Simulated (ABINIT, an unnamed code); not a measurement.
# TlS (I4/mcm): one start, several treatments of the self-energy, part 2 of 2

Wanted: the gap of TlS (I4/mcm) under several approximations.

ABINIT 10.8.3; LDA and many-body steps on it, plane waves. Known limits of the many-body steps: not at the basis limit; no spin-orbit coupling; coarse k mesh.

So far. Step 4 (G0W0, Godby-Needs plasmon pole): The gap on the mesh goes from 0.66 eV to 1.50 eV, a correction of +0.84 eV. Step 5 (G0W0, von der Linden-Horsch plasmon pole): Against G0W0 in ABINIT (2×2×2 mesh, 304 bands, screening to 141.5 eV, Godby-Needs plasmon pole), the gap moves by +0.028 eV.

The database entry behind the starting cell is an old determination (1949), so it need not match the best structure at ambient conditions.

## 6. G0W0, Engel-Farid plasmon pole

Level of this step: G0W0 on LDA, plane waves, norm-conserving pseudopotentials (ABINIT).

Input file run.abi:

```
acell 3*1.0 Angstrom
rprim 
  -3.893000000000 3.893000000000 3.400000000000
  3.893000000000 -3.893000000000 3.400000000000
  3.893000000000 3.893000000000 -3.400000000000
ntypat 2
znucl 81 16
natom 8
typat 1 1 1 1 2 2 2 2
xred 
  0.750000000000 0.250000000000 0.500000000000
  0.250000000000 0.750000000000 0.500000000000
  0.250000000000 0.250000000000 -0.000000000000
  0.750000000000 0.750000000000 -0.000000000000
  0.679000000000 0.179000000000 0.858000000000
  0.179000000000 0.321000000000 0.500000000000
  0.321000000000 0.821000000000 0.142000000000
  0.821000000000 0.679000000000 0.500000000000
pp_dirpath "pseudos"
pseudos "Tl.upf, S.upf"
ecut 34
ngkpt 2 2 2
nshiftk 1
shiftk 0 0 0
kptopt 1
chksymbreak 0
istwfk *1
occopt 1
irdwfk 1
optdriver 4
nband 304
gwcalctyp 0
ecutsigx 34
symsigma 1
nkptgw 2
kptgw 
  0.5000000000 0.5000000000 0.5000000000
  0.0000000000 0.0000000000 0.0000000000
bdgw 
  53 56
  51 56
ecuteps 5.2
irdscr 1
ppmodel 4
indata_prefix "in"
outdata_prefix "out"
tmpdata_prefix "tmp"
```

Command:

```sh
$ OMP_NUM_THREADS=1 mpirun -n 8 abinit run.abi > log
```

Numbers of over 12 decimals in the logs are rounded to 6 here.

The log of the run:

```text
.Version 10.8.3 of ABINIT. v10.8.2 released Aug 2026.

 Symmetries : space group I4/m c m (#140); Bravais tI (body-center tetrag.)
[... echo of the input left out ...]
== DATASET  1 ==================================================================
-   mpi_nproc: 8, omp_nthreads: 1 (-1 if OMP is not activated)

--- !DatasetInfo
iteration_state: {dtset: 1, }
dimensions: {natom: 8, nkpt: 4, mband: 304, nsppol: 1, nspinor: 1, nspden: 1, mpw: 13232, }
cutoff_energies: {ecut:  34.0, pawecutdg:  -1.0, }
[...]
Band     E0 <VxcDFT>   SigX SigC(E0)      Z dSigC/dE  Sig(E)    E-E0       E
[...]
55   6.868 -12.897  -9.493  -2.872   0.793  -0.261 -12.475   0.422   7.290
       56   7.442 -13.576  -9.812  -3.128   0.784  -0.276 -13.078   0.498   7.940

== END DATASET(S) ==============================================================
================================================================================

 -outvars: echo values of variables after computation  --------
           etotal      0.0000000000E+00
            nband         304
             nkpt           4
          spgroup         140
 [... the other variables as echoed above ...]

 Calculation completed.
```

This step gave:

- G0W0 gap on the points computed: 1.543 eV
- starting gap on the mesh: 0.6596 eV
- k of the valence top: 0.5, 0.5, 0.5
- k of the conduction bottom: 0, 0, 0
- least direct G0W0 gap on the computed points: 1.556 eV

Against G0W0 in ABINIT (2×2×2 mesh, 304 bands, screening to 141.5 eV, Godby-Needs plasmon pole), the gap moves by +0.045 eV.

## 7. One-shot Hartree-Fock

This step: one-shot Hartree-Fock on LDA, plane waves, norm-conserving pseudopotentials.

run.abi, as its differences from that of step 6:

```diff
@@ -30,4 +30,4 @@
 optdriver 4
-nband 304
-gwcalctyp 0
+nband 58
+gwcalctyp 5
 ecutsigx 34
@@ -41,5 +41,4 @@
   51 56
-ecuteps 5.2
-irdscr 1
-ppmodel 4
+ixc_sigma 40
+fftgw 31
 indata_prefix "in"
```

The log of the run:

```text
.Version 10.8.3 of ABINIT. v10.8.2 released Aug 2026.

 Symmetries : space group I4/m c m (#140); Bravais tI (body-center tetrag.)
[... echo of the input left out ...]
== DATASET  1 ==================================================================
-   mpi_nproc: 8, omp_nthreads: 1 (-1 if OMP is not activated)

--- !DatasetInfo
iteration_state: {dtset: 1, }
dimensions: {natom: 8, nkpt: 4, mband: 58, nsppol: 1, nspinor: 1, nspden: 1, mpw: 13232, }
cutoff_energies: {ecut:  34.0, pawecutdg:  -1.0, }
[...]
Band     E0 <VxcDFT>   SigX SigC(E0)      Z dSigC/dE  Sig(E)    E-E0       E
[...]
55   6.868 -12.897  -9.493   0.000   1.000   0.000  -9.493   3.404  10.272
       56   7.442 -13.576  -9.812   0.000   1.000   0.000  -9.812   3.764  11.206

== END DATASET(S) ==============================================================
================================================================================

 -outvars: echo values of variables after computation  --------
           etotal      0.0000000000E+00
            nband          58
             nkpt           4
          spgroup         140
 [... the other variables as echoed above ...]

 Calculation completed.
```

Numbers from this step:

```
quasiparticle gap on the points computed              : 5.895 eV
starting gap on the mesh                              : 0.6596 eV
k of the valence top                                  : 0.5, 0.5, 0.5
k of the conduction bottom                            : 0, 0, 0
least direct quasiparticle gap on the computed points : 6.221 eV
```

Against G0W0 in ABINIT (2×2×2 mesh, 304 bands, screening to 141.5 eV, Godby-Needs plasmon pole), the gap moves by +4.397 eV.

## 8. The runs together

```
                                     run   mesh  bands  screening cutoff (eV)  DFT gap (eV)  gap on the mesh (eV)  direct (eV)  ε∞ used
          G0W0, Godby-Needs plasmon pole  2×2×2    304                  141.5         0.660                 1.498        1.517     9.54
G0W0, von der Linden-Horsch plasmon pole  2×2×2    304                  141.5         0.660                 1.526        1.526     9.54
          G0W0, Engel-Farid plasmon pole  2×2×2    304                  141.5         0.660                 1.543        1.556     9.54
                   one-shot Hartree-Fock  2×2×2      -                      -         0.660                 5.895        6.221        -
```

## 9. Outcome

| Property | Result |
| --- | --- |
| G0W0, Godby-Needs plasmon pole | 1.498 eV |
| G0W0, von der Linden-Horsch plasmon pole | 1.526 eV |
| G0W0, Engel-Farid plasmon pole | 1.543 eV |
| one-shot Hartree-Fock | 5.895 eV |
| known limits | not at the basis limit; no spin-orbit coupling; coarse k mesh |

What this shows: G0W0, von der Linden-Horsch plasmon pole: +0.028 eV against G0W0, Godby-Needs plasmon pole. G0W0, Engel-Farid plasmon pole: +0.045 eV against G0W0, Godby-Needs plasmon pole. One-shot Hartree-Fock: +4.397 eV against G0W0, Godby-Needs plasmon pole. Bare exchange alone opens the gap to 5.90 eV; against G0W0, correlation takes back 4.40 eV. Bands and cutoff are finite, so the gap is not at the basis limit. The miss can reach some tenths of an eV and take either sign; the mesh is an error of its own. In the G0W0 runs levels were corrected at 2 k points alone, so a gap called «on the mesh» is the least over those, and an edge elsewhere would be missed. A denser mesh or path gives a starting gap of 0.11 eV: the GW mesh misses a band edge, so its gaps are not the fundamental one. The 2×2×2 mesh is coarse for this cell, which bears on the long-range parts of exchange and screening. Where an edge is built on 6p states of lead, bismuth or thallium, scalar-relativistic gaps usually stand too wide, by a few tenths to over one eV. The many-body steps are scalar-relativistic: spin-orbit coupling is not in them.

[Paths, hosts, dates, memory and timing lines, banners, echoed tables and standing remarks are left out of the program output.]

[Logs are printed without paths, hosts, clocks, repeated set-up lines and the standing remarks that a program may print on its own settings, such as how far it seeks lower states.]

[Runs of the session that timed out or met a known fault of the program may be left out.]

[Hosts, paths, dates, database ids (printed as entryN), source tags and the programs' standing remarks are cut or masked in the printed files.]

[G0W0 gaps are taken among the corrected bands and points alone; a level outside them can change the order at an edge.]

[Where the unnamed code stands beside ABINIT at settings called matched, ABINIT's density can come from a denser mesh and the files from another edition; pairs whose starting gaps differed by over 0.03 eV were left out, so agreement reads better than it is.]
